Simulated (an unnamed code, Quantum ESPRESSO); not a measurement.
**VN (rock salt): bulk modulus from a few volumes**

How stiff is rock salt VN under hydrostatic load? Each row scales the relaxed cell evenly and relaxes the atoms. The symmetry of the cell is held, so distortions that would lower it, which this phase may prefer, aren't tested. The phase is followed to these pressures whether or not it stays the stable one.

Calculated with Quantum ESPRESSO 7.5, PBEsol, GBRV 1.5 ultrasoft potentials, cutoff 680 eV, Fermi–Dirac smearing 0.05 eV, k-mesh 18×18×18, no spin polarisation, no spin-orbit coupling.

Reference cell, relaxed at zero pressure with PBEsol (Fm-3m): a = 2.8794 Å, b = 2.8794 Å, c = 2.8794 Å, α = 60.00°, β = 60.00°, γ = 60.00°.

```csv
atom,x,y,z
V,0.0000,0.0000,0.0000
N,0.5000,0.5000,0.5000
```

```
V (Å³/atom)    V/V0  P (GPa)  E − E0 (meV/atom)
     7.9341  0.9400   24.356               37.1
     8.1029  0.9600   15.383               16.0
     8.2717  0.9800    7.308                4.0
     8.6094  1.0200   −6.516                3.3
     8.7782  1.0400  −12.400               13.1
```

V0 = 8.4405 Å³ an atom, where the residual pressure P0 is +0.014 GPa. **Question.** Fit the Birch–Murnaghan law and give the pressure and the energy at V = 8.9470 Å³ an atom, a row left out above.

With the Eulerian strain f = ½[(V0/V)^(2/3) − 1] and F = (P − P0)/[3f(1 + 2f)^(5/2)], the third-order law is the line F = B0 + (3/2) B0 (B′ − 4) f.

```
       f  F (GPa)
 0.02106   347.61
 0.01379   346.98
 0.00678   346.76
−0.00656   342.90
−0.01291   342.26
```

A straight line through the 5 rows: the means are 0.004432 for f and 345.3 for F, Σ(Δx)² = 0.0007911 and ΣΔxΔy = 0.1367, so the slope is 0.1367/0.0007911 = 172.74 and the intercept 345.3 − (172.74)(0.004432) = 344.54.

Hence B0 = 344.5 GPa and B′ = 4 + (172.7)/(1.5 × 344.5) = 4.33. For the withheld volume f = −0.01905, F = 341.25 GPa and P = −17.69 GPa, an extrapolation past the fitted rows. The run itself gives −17.67 GPa, so the estimate misses by 0.02 GPa; the fitted rows themselves lie up to 0.04 GPa off the law.

Integrating the same law gives E − E0 = (9/2) B0 V0 f²[1 + (B′ − 4) f] + P0(V0 − V), with 1 GPa Å³ = 6.2415 meV: 29.4 meV an atom. The run itself gives 28.8 meV, so the estimate misses by 0.6 meV; the fitted rows themselves lie up to 0.6 meV off the law.

The same fit over all rows at other levels or in other programs gives B0 = 344 GPa with PBEsol (unnamed code).

Measured volume: 8.824 Å³ an atom (doi:10.3390/min10020150, 293 K), so V0 is −4.3 % off. A stiffness follows the volume as d ln B/d ln V = −B′, which moves B0 by about −17 % when it is taken at the measured volume.

The calculation is for a static lattice, while measurements hold thermal and zero-point motion.

Wall times in the study that this comes from, which may hold more runs than are used here (PBEsol, VN, 2 atoms, k-mesh 18×18×18), on shared hosts:

| program | run | cutoff | hardware | runs | wall time |
| --- | --- | --- | --- | --- | --- |
| unnamed code | cell relaxation | 600 eV | 4 threads of Arm Neoverse V2 | 1 | 4.5 s |
| unnamed code | relaxation of atoms | 600 eV | 4 threads of Arm Neoverse V2 | 7 | 1.1 to 1.8 s each |

[Logs are printed without paths, hosts, clocks, repeated set-up lines and the standing remarks that a program may print on its own settings, such as how far it seeks lower states.]
